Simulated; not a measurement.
# AlRu (Pm-3m): heat capacity C_V against temperature, fitted and tested on a withheld row

System: AlRu (Pm-3m), 1 Al and 1 Ru in the cell. Cell as run: a = 2.975, b = 2.975, c = 2.975 Å, angles 90.0, 90.0, 90.0°, 2 atoms. From the study “AlRu (Pm-3m): from the cell to its phonons”.

Method: DFT PBEsol, scalar-relativistic, plane waves, PAW. Settings shared by all rows: cutoff 420 eV, 12×12×12 k-mesh, 4×4×4 q-mesh, Methfessel-Paxton occupations, smearing width 0.15 eV. The phonon runs are without spin polarisation, although the cell has an odd electron count. These are harmonic frequencies at zero temperature: anharmonic shifts, linewidths and thermal expansion are left out.

Harmonic thermodynamic functions per atom, from the density of states. Interpolated from a 4×4×4 q mesh.

Results; the value marked ? is withheld:

```csv
temperature (K),heat capacity C_V (J/mol-atom/K)
0,0.00
50,3.34
100,10.91
200,19.22
300,22.08
400,23.26
500,23.84
600,?
700,24.37
800,24.50
900,24.59
1000,24.66
```

**Question.** Choose a law, fit it, and give the withheld heat capacity C_V (temperature = 600 K).

**Law.** At high temperature the harmonic heat capacity approaches 3R as C_V = 3R (1 − Θ²/20T² + b/T⁴), a parabola in 1/T², with Θ the second-moment Debye temperature. Only rows above 0.85 × 3R are used. In symbols, C_V = c0 + c1 w + c2 w², w = 10⁴/T², with heat capacity C_V in J/mol-atom/K.

**Fit.** Least squares on 7 rows gives c0 = 24.9386, c1 = -28.3739 and c2 = 23.8453.

```csv
temperature (K),w,computed,fit,computed − fit
300,0.11111,22.08,22.080,0.000
400,0.0625,23.26,23.258,0.002
500,0.04,23.84,23.842,-0.002
700,0.020408,24.37,24.369,0.001
800,0.015625,24.50,24.501,-0.001
900,0.012346,24.59,24.592,-0.002
1000,0.01,24.66,24.657,0.003
```

The intercept, 24.94, stands against 3R = 24.94 J/(mol K). From the linear term, Θ = √(−20 × 10⁴ c1 / c0) = 477 K.

**Prediction.** At temperature = 600 K, w = 0.027778, so the law predicts 24.169 J/mol-atom/K. The computed value is 24.17 J/mol-atom/K, within one unit of its last digit of the prediction. The row lies between fitted rows, so this is an interpolation. The miss is of the size of the rounding of the printed values.

The run (DFPT phonons, PBEsol, AlRu, 2 atoms, k-mesh 12×12×12, cutoff 420 eV, q-mesh 4×4×4) took 4.3 min on 4 threads of Arm Neoverse N1, shared host.

[Logs are printed without paths, hosts, clocks, repeated set-up lines and the standing remarks that a program may print on its own settings, such as how far it seeks lower states.]

[Hosts, paths, dates, database ids (printed as entryN), source tags and the programs' standing remarks are cut or masked in the printed files.]
